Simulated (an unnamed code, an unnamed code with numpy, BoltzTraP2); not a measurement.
# How the level of theory moves the band edges of GaN

Which level of theory is worth its cost for the band edges of GaN?

Program: the unnamed code. Level of theory: DFT LDA, scalar-relativistic, plane waves, PAW; PAW set soft_1, in the first sound run; inputs show where later runs differ. Results are calculated unless marked as measured.

**1. Starting point**

Symmetry: F-43m, No. 216, cubic system. Conventional cell: a = 4.507 Å, b = 4.507 Å, c = 4.507 Å, α = 90.00°, β = 90.00°, γ = 90.00°. Nearest to Ga lie 4 N at 1.95 Å. Nearest to N lie 4 Ga at 1.95 Å. Farther neighbours and most contacts between anions are not listed.

Structure file:

```cif
data_structure
_symmetry_space_group_name_H-M 'P 1'
_symmetry_Int_Tables_number 1
_cell_length_a 3.1869
_cell_length_b 3.1869
_cell_length_c 3.1869
_cell_angle_alpha 60.000
_cell_angle_beta 60.000
_cell_angle_gamma 60.000
_cell_volume 22.89
loop_
_atom_site_label
_atom_site_type_symbol
_atom_site_fract_x
_atom_site_fract_y
_atom_site_fract_z
_atom_site_occupancy
Ga1 Ga 0.00000 0.00000 0.00000 1
N2 N 0.25000 0.25000 0.25000 1
```

**2. Run at the given cell**

The cell keeps its given size, so that the results do not carry the functional's error in volume. Symmetry or small forces leave the ions in place.

input.yaml reads:

```yaml
crystal:
  lattice:
    - [0.0, 2.253501, 2.253501]
    - [2.253501, 0.0, 2.253501]
    - [2.253501, 2.253501, 0.0]
  atoms:
    - { symbol: Ga, position: [0.0, 0.0, 0.0] }
    - { symbol: "N", position: [0.25, 0.25, 0.25] }
kpoints:
  mp_grid: { grid: [10, 10, 10] }
hamiltonian:
  xc: lda
  pseudopotentials: { kind: paw, paw: { folder: soft_1 }, xc_functional: pbe }
scf:
  occupations: { method: gaussian, width: 0.02 }
output:
  forces: true
  stress: true
  eigenvalues: true
  populations: true
```

Launch:

```bash
$ dft run input.yaml --threads 4 --pin off --max-ram 9216MiB --backend cpu --events-out ev --progress --plain --runs-dir out
```

Numbers of over 12 decimals in the logs are rounded to 6 here.

The program printed:

```text
Engine: dft, aarch64-unknown-linux-gnu
Pseudopotentials: kind: paw
Pseudopotential: Ga, paw, valence charge 13, recommended cutoff 420 eV (normal), soft_1/Ga.paw
Pseudopotential: N, paw, valence charge 5, recommended cutoff 420 eV (normal), soft_1/N.paw
Functional definition: SPW92
  exchange = slater_x
  correlation = pw_c
Crystal: 2 atoms, lattice volume = 22.888 Å³
[...]
k-point 1: bands = [... 5 lower, -4.0002, 8.1754, 9.1603, 9.1603, 11.8436, 18.8911, 19.5574, 19.5574]
  k-point 2: bands = [... 5 lower, -3.9990, 6.3574, 8.8943, 8.8943, 12.8945, 18.1186, 19.8239, 19.8239]
  k-point 46: bands = [... 5 lower, -1.8566, 3.4355, 5.6353, 5.6607, 15.0000, 17.3039, 19.8672, 20.2615]
--- Löwdin populations: 2 sites ---
  site symbol       q [e]
     0     Ga     12.2578
     1      N      5.7172
  spilling = 0.001388 (of n_electrons = 18.000000)
[key lines of the parts left out:]
SCF converged after 7 iterations
Free energy (F): -4082.071386 eV
Fermi energy:    10.136320 eV
P = ⅓ Tr σ = -6.5003 GPa (-65.003 kbar)
```

It took 0.79 s on 4 threads of Arm Neoverse V2, shared host; peak memory 0.29 GiB; 2.4 s of CPU time.

Numbers from this step:

```
free energy                         : -4082.0714 eV
pressure                            : -6.500 GPa
energy per atom                     : -2041.0357 eV
volume per atom                     : 11.44 Å³/atom
VBM k                               : 0, 0, 0
CBM k                               : 0, 0, 0
gap on the ground-state mesh        : 1.736 eV
direct gap on the ground-state mesh : 1.736 eV
```

At this level the gap is 1.74 eV on the k-mesh of the self-consistent run, which can miss the band edges.

**3. Curvature at the band edges**

Central differences along 13 directions give the curvature at each extremum. Two step lengths are used, which the caption names.

input.yaml, the sections that differ from step 2:

```yaml
scf:
  occupations: { method: gaussian, width: 0.01 }
  n_extra_bands: 8
output:
  eigenvalues: true
  eigenstates:
    kpoints:
      - [0.0, 0.0, 0.0]
      - [0.0, 0.002869247, 0.002869247]
      - [0.002869247, 0.0, 0.002869247]
      - [0.002869247, 0.002869247, 0.0]
      - [0.002028864, 0.002028864, 0.004057727]
      - [-0.002028864, 0.002028864, 0.0]
      - [0.002028864, 0.004057727, 0.002028864]
      - [-0.002028864, 0.0, 0.002028864]
      [... 98 more points cut here ...]
checkpoint:
  read: start.run
  write: ck
  compress: false
  write_wavefunctions: false
  write_every: 100000
# crystal, kpoints, hamiltonian: as in step 2
```

The program printed:

```text
[...]
Crystal: 2 atoms, lattice volume = 22.888 Å³
Basis set: ecut = 420 eV, 459 PW (Γ)
Bands: 17, of which v1, the nominal top of the filled ones, is band 9 counted from 1 (8 counted from 0)
Symmetry: 24 space group operations
[...]
k-points: 47 of 1000 (time reversal used)
[...]
--- Band table (eV; the first three rows and the last of 47) ---
  k-point 0: bands = [... 5 lower, -3.9989, 9.2681, 9.2681, 9.2681, 11.0043, 19.3935, 19.3935, 19.3935, ... 4 higher]
  k-point 1: bands = [... 5 lower, -4.0002, 8.1754, 9.1603, 9.1603, 11.8436, 18.8911, 19.5574, 19.5574, ... 4 higher]
  k-point 2: bands = [... 5 lower, -3.9990, 6.3574, 8.8943, 8.8943, 12.8945, 18.1186, 19.8239, 19.8239, ... 4 higher]
  k-point 46: bands = [... 5 lower, -1.8566, 3.4355, 5.6353, 5.6607, 15.0000, 17.3039, 19.8672, 20.2615, ... 4 higher]
[key lines of the parts left out:]
SCF converged after 6 iterations
Free energy (F): -4082.071386 eV
Fermi energy:    10.136222 eV
```

Run time: 1.4 s. Hardware: 4 threads; peak memory 0.28 GiB; 4.8 s of CPU time.

Numbers from this step:

* gap: 1.736 eV
* least direct gap at the extrema: 1.736 eV

Principal masses from central differences at 0.008 and 0.03 1/Å; none where several bands meet, where no mass tensor could be fitted or where the gap at the point is too small for a parabola. Band extrema:

```csv
band,point,k1,k2,k3,valleys in the zone,degeneracy,E - E_VBM (eV),direct gap there (eV),m1 (m_e),m2 (m_e),m3 (m_e),DOS mass of one valley (m_e),conductivity mass (m_e),non-parabolicity (1/eV)
conduction,Γ,0,0,0,1,1,1.736,1.736,0.159,0.159,0.159,0.159,0.159,-
valence,Γ,0,0,0,1,3,0,1.736,-,-,-,-,-,-
```

The refined gap is 1.736 eV, within a few meV of the value on the ground-state mesh. The valence top is threefold here, which spin–orbit coupling would split.

**4. Ground state, r2SCAN**

The same cell under r2SCAN, with the cutoff that its files recommend.

This step: DFT r2SCAN, scalar-relativistic, plane waves, PAW; PAW set soft_1 (unnamed code).

input.yaml, the sections that differ from step 3:

```yaml
hamiltonian:
  xc: r2scan
  pseudopotentials: { kind: paw, paw: { folder: soft_1 } }
scf:
  occupations: { method: gaussian, width: 0.01 }
output:
  forces: true
  stress: true
  eigenvalues: true
  populations: true
# crystal, kpoints: as in step 3
# checkpoint: removed
```

The program printed:

```text
[...]
Crystal: 2 atoms, lattice volume = 22.888 Å³
Basis set: ecut = 500 eV, 561 PW (Γ), exchange–correlation on 96×96×96 points (64 copies of the dense FFT grid, shifted against one another)
Bands: 13, of which v1, the nominal top of the filled ones, is band 9 counted from 1 (8 counted from 0)
[... 1 set-up line as in the run before ...]
[...]
k-points: 47 of 1000 (time reversal used)
[...]
k-point 1: bands = [... 5 lower, -4.1764, 8.2677, 9.2513, 9.2513, 12.3431, 19.8866, 20.5584, 20.5584]
  k-point 2: bands = [... 5 lower, -4.1750, 6.4032, 8.9818, 8.9818, 13.4833, 19.1012, 20.8215, 20.8215]
  k-point 46: bands = [... 5 lower, -2.3959, 3.5495, 5.6747, 5.7438, 15.6809, 18.2896, 20.8021, 21.3303]
--- Löwdin populations: 2 sites ---
  site symbol       q [e]
     0     Ga     12.1664
     1      N      5.8042
  spilling = 0.001632 (of n_electrons = 18.000000)
[key lines of the parts left out:]
SCF converged after 8 iterations
Free energy (F): -4176.375557 eV
Fermi energy:    10.425084 eV
P = ⅓ Tr σ = -1.1405 GPa (-11.405 kbar)
```

Elapsed: 1.8 s, on 4 threads; peak memory 0.36 GiB.

Numbers from this step:

```yaml
free_energy: -4176.3756 eV
pressure: -1.141 GPa
energy_per_atom: -2088.1878 eV
gap_on_the_ground_state_mesh: 2.129 eV
direct_gap_on_the_ground_state_mesh: 2.129 eV
```

At this level the gap is 2.13 eV on the k-mesh of the self-consistent run, which can miss the band edges.

**5. Effective masses, r2SCAN**

input.yaml, the sections that differ from step 4:

```yaml
scf:
  occupations: { method: gaussian, width: 0.01 }
  n_extra_bands: 8
output:
  eigenvalues: true
  eigenstates:
    kpoints:
      - [0.0, 0.0, 0.0]
      - [0.0, 0.002869247, 0.002869247]
      - [0.002869247, 0.0, 0.002869247]
      - [0.002869247, 0.002869247, 0.0]
      - [0.002028864, 0.002028864, 0.004057727]
      - [-0.002028864, 0.002028864, 0.0]
      - [0.002028864, 0.004057727, 0.002028864]
      - [-0.002028864, 0.0, 0.002028864]
      [... 98 more points cut here ...]
checkpoint:
  read: start.run
  write: ck
  compress: false
  write_wavefunctions: false
  write_every: 100000
# crystal, kpoints, hamiltonian: as in step 4
```

The program printed:

```text
[...]
Crystal: 2 atoms, lattice volume = 22.888 Å³
Basis set: ecut = 500 eV, 561 PW (Γ), exchange–correlation on 96×96×96 points (64 copies of the dense FFT grid, shifted against one another)
Bands: 17, of which v1, the nominal top of the filled ones, is band 9 counted from 1 (8 counted from 0)
[... 1 set-up line as in the run before ...]
[...]
k-points: 47 of 1000 (time reversal used)
[...]
--- Band table (eV; the first three rows and the last of 47) ---
  k-point 0: bands = [... 5 lower, -4.1752, 9.3607, 9.3607, 9.3607, 11.4895, 20.3882, 20.3882, 20.3882, ... 4 higher]
  k-point 1: bands = [... 5 lower, -4.1764, 8.2678, 9.2513, 9.2513, 12.3431, 19.8866, 20.5584, 20.5584, ... 4 higher]
  k-point 2: bands = [... 5 lower, -4.1750, 6.4032, 8.9819, 8.9819, 13.4833, 19.1012, 20.8215, 20.8215, ... 4 higher]
  k-point 46: bands = [... 5 lower, -2.3959, 3.5495, 5.6748, 5.7438, 15.6809, 18.2896, 20.8021, 21.3303, ... 4 higher]
[key lines of the parts left out:]
SCF converged after 2 iterations
Free energy (F): -4176.375557 eV
Fermi energy:    10.425106 eV
```

Run time: 2 s. Hardware: 4 threads; peak memory 0.33 GiB; 7.2 s of CPU time.

This step gave:

* gap: 2.129 eV
* least direct gap at the extrema: 2.129 eV

Principal masses from central differences at 0.008 and 0.03 1/Å; none where several bands meet, where no mass tensor could be fitted or where the gap at the point is too small for a parabola. Band extrema:

```csv
band,point,k1,k2,k3,valleys in the zone,degeneracy,E - E_VBM (eV),direct gap there (eV),m1 (m_e),m2 (m_e),m3 (m_e),DOS mass of one valley (m_e),conductivity mass (m_e),non-parabolicity (1/eV)
conduction,Γ,0,0,0,1,1,2.129,2.129,0.169,0.169,0.169,0.169,0.169,-
valence,Γ,0,0,0,1,3,0,2.129,-,-,-,-,-,-
```

The gap goes from 1.74 eV at the first level to 2.13 eV.

**6. Ground state, LDA with spin–orbit coupling**

This step: DFT LDA, spin-orbit coupling, plane waves, PAW; PAW set soft_1 (unnamed code).

input.yaml, the sections that differ from step 5:

```yaml
hamiltonian:
  xc: lda
  pseudopotentials: { kind: paw_fr, paw: { folder: soft_1 }, xc_functional: pbe }
scf:
  occupations: { method: gaussian, width: 0.01 }
output:
  forces: true
  stress: true
  eigenvalues: true
  populations: true
magnetization:
  noncollinear: true
  spin_orbit: true
# crystal, kpoints: as in step 5
# checkpoint: removed
```

The program printed:

```text
[...]
non-collinear run that drives no moment, with spin-orbit: no starting moment large enough to seed its density (crystal.atoms[].spin), no starting occupations that ask for one, no magnetisation constraint and no magnetic field, so the semilocal B_xc is pinned to zero
Crystal: 2 atoms, lattice volume = 22.888 Å³
Basis set: ecut = 420 eV, 459 PW (Γ)
[...]
k-point 2: bands = [... 14 lower, 8.8852, 8.8852, 8.8964, 8.9071, 12.8937, 12.8937, 18.1115, 18.1115, ... 4 higher]
  k-point 46: bands = [... 14 lower, 5.5981, 5.6291, 5.6690, 5.6914, 14.9973, 15.0013, 17.2997, 17.3078, ... 4 higher]
--- Löwdin populations: 2 sites ---
  site symbol       q [e]
     0     Ga     12.2579
     1      N      5.7171
  spilling = 0.001388 (of n_electrons = 18.000000)
[key lines of the parts left out:]
SCF converged after 7 iterations
Magnetization: |M| = 0.0000 μB,  M = (+0.0000, +0.0000, +0.0000) μB
Free energy (F): -4082.144899 eV
Fermi energy:    10.137975 eV
P = ⅓ Tr σ = -6.5239 GPa (-65.239 kbar)
```

Elapsed: 2.6 s, on 4 threads; peak memory 0.42 GiB.

This step gave:

```yaml
free_energy: -4082.1449 eV
pressure: -6.524 GPa
energy_per_atom: -2041.0724 eV
gap_on_the_ground_state_mesh: 1.732 eV
direct_gap_on_the_ground_state_mesh: 1.732 eV
```

Between step 2 and this run (LDA spin-orbit and smearing width 0.01 eV) the value for the gap on the ground-state mesh moves from 1.74 eV to 1.73 eV.

**7. Curvature at the band edges, LDA with spin–orbit coupling**

input.yaml, the sections that differ from step 6:

```yaml
scf:
  occupations: { method: gaussian, width: 0.01 }
  n_extra_bands: 16
output:
  eigenvalues: true
  eigenstates:
    kpoints:
      - [0.0, 0.0, 0.0]
      - [0.0, 0.002869247, 0.002869247]
      - [0.002869247, 0.0, 0.002869247]
      - [0.002869247, 0.002869247, 0.0]
      - [0.002028864, 0.002028864, 0.004057727]
      - [-0.002028864, 0.002028864, 0.0]
      - [0.002028864, 0.004057727, 0.002028864]
      - [-0.002028864, 0.0, 0.002028864]
      [... 98 more points cut here ...]
checkpoint:
  read: start.run
  write: ck
  compress: false
  write_wavefunctions: false
  write_every: 100000
# crystal, kpoints, hamiltonian, magnetization: as in step 6
```

The program printed:

```text
[...]
Crystal: 2 atoms, lattice volume = 22.888 Å³
Basis set: ecut = 420 eV, 459 PW (Γ)
Bands: 34, of which v1, the nominal top of the filled ones, is band 18 counted from 1 (17 counted from 0)
Symmetry: 24 space group operations + 24 with time reversal
[...]
k-points: 47 of 1000 (time reversal used)
Projection manifold: j_resolved (fully-relativistic pseudo-atomic orbitals)
[...]
k-point 0: bands = [... 14 lower, 9.2718, 9.2718, 9.2718, 9.2718, 11.0041, 11.0041, 19.1684, 19.1684, ... 12 higher]
  k-point 1: bands = [... 14 lower, 9.1541, 9.1541, 9.1618, 9.1685, 11.8432, 11.8432, 18.8572, 18.8572, ... 12 higher]
  k-point 2: bands = [... 14 lower, 8.8852, 8.8852, 8.8964, 8.9071, 12.8937, 12.8937, 18.1115, 18.1115, ... 12 higher]
  k-point 46: bands = [... 14 lower, 5.5981, 5.6291, 5.6690, 5.6914, 14.9973, 15.0013, 17.2997, 17.3078, ... 12 higher]
[key lines of the parts left out:]
SCF converged after 3 iterations
Magnetization: |M| = 0.0000 μB,  M = (+0.0000, +0.0000, +0.0000) μB
Free energy (F): -4082.144899 eV
Fermi energy:    10.137973 eV
```

Run time: 6.8 s. Hardware: 4 threads; peak memory 0.41 GiB; 25 s of CPU time.

This step gave:

```yaml
gap: 1.732 eV
valence_splittings: 0.013 eV below the top, at the valence-band maximum
split_off_energy_at_gamma: 0.013 eV
least_direct_gap_at_the_extrema: 1.732 eV
```

Principal masses from central differences at 0.008 and 0.03 1/Å; none where several bands meet, where no mass tensor could be fitted or where the gap at the point is too small for a parabola. Band extrema:

```csv
band,point,k1,k2,k3,valleys in the zone,degeneracy,E - E_VBM (eV),direct gap there (eV),m1 (m_e),m2 (m_e),m3 (m_e),DOS mass of one valley (m_e),conductivity mass (m_e),non-parabolicity (1/eV)
conduction,Γ,0,0,0,1,2,1.732,1.732,0.16,0.16,0.16,0.16,0.16,-
valence,Γ,0,0,0,1,4,0,1.732,-,-,-,-,-,-
```

The gap goes from 1.74 eV at the first level to 1.73 eV, with spin–orbit coupling as the only change.

**8. The levels side by side**

This step: a comparison of the levels above (unnamed code with numpy post-processing).

Conductivity masses. Electrons: from the curvature at the edge. Holes: thermal values at 300 K, over all valleys and branches. CPU times add up the ground-state, band and mass runs of each level on shared hosts; where the first level's ground state is a relaxation, they do not compare like with like.

```csv
level,gap (eV),VBM,CBM,electron conductivity mass (mₑ),hole conductivity mass (mₑ),CPU (s)
"LDA, PAW",1.736,Γ,Γ,0.159,0.903,20
"r2SCAN, PAW",2.129,Γ,Γ,0.169,0.902,28
"LDA, spin-orbit coupling, PAW",1.732,Γ,Γ,0.16,0.961,93
```

**9. Summary of results**

```json
{
 "LDA, PAW": "gap 1.74 eV, Γ to Γ, electron conductivity mass 0.159 mₑ",
 "r2SCAN, PAW": "gap 2.13 eV, Γ to Γ, electron conductivity mass 0.169 mₑ",
 "LDA, spin-orbit coupling, PAW": "gap 1.73 eV, Γ to Γ, electron conductivity mass 0.16 mₑ"
}
```

What this shows: The electron mass moves less than the gap (0.16 to 0.17 mₑ), so the choice among these levels matters little for it. At the common cell the levels leave pressures from -6.5 to -1.1 GPa; each relaxed on its own would give another gap. Spin–orbit coupling changes the gap by 0.00 eV. The widest gap comes from a level without spin–orbit coupling, which acts on the edges that have heavy-atom p or d character. Every level here is semilocal, and such functionals tend to give gaps that are too small, so their spread is no measure of the error. All levels share one cell, so the differences come from the level of theory, with the cutoffs and files that go with it.

[Launcher and loader lines and one remark on files are left out of these logs.]

[Logs are printed without paths, hosts, clocks, repeated set-up lines and the standing remarks that a program may print on its own settings, such as how far it seeks lower states.]

[Hosts, paths, dates, database ids (printed as entryN), source tags and the programs' standing remarks are cut or masked in the printed files.]
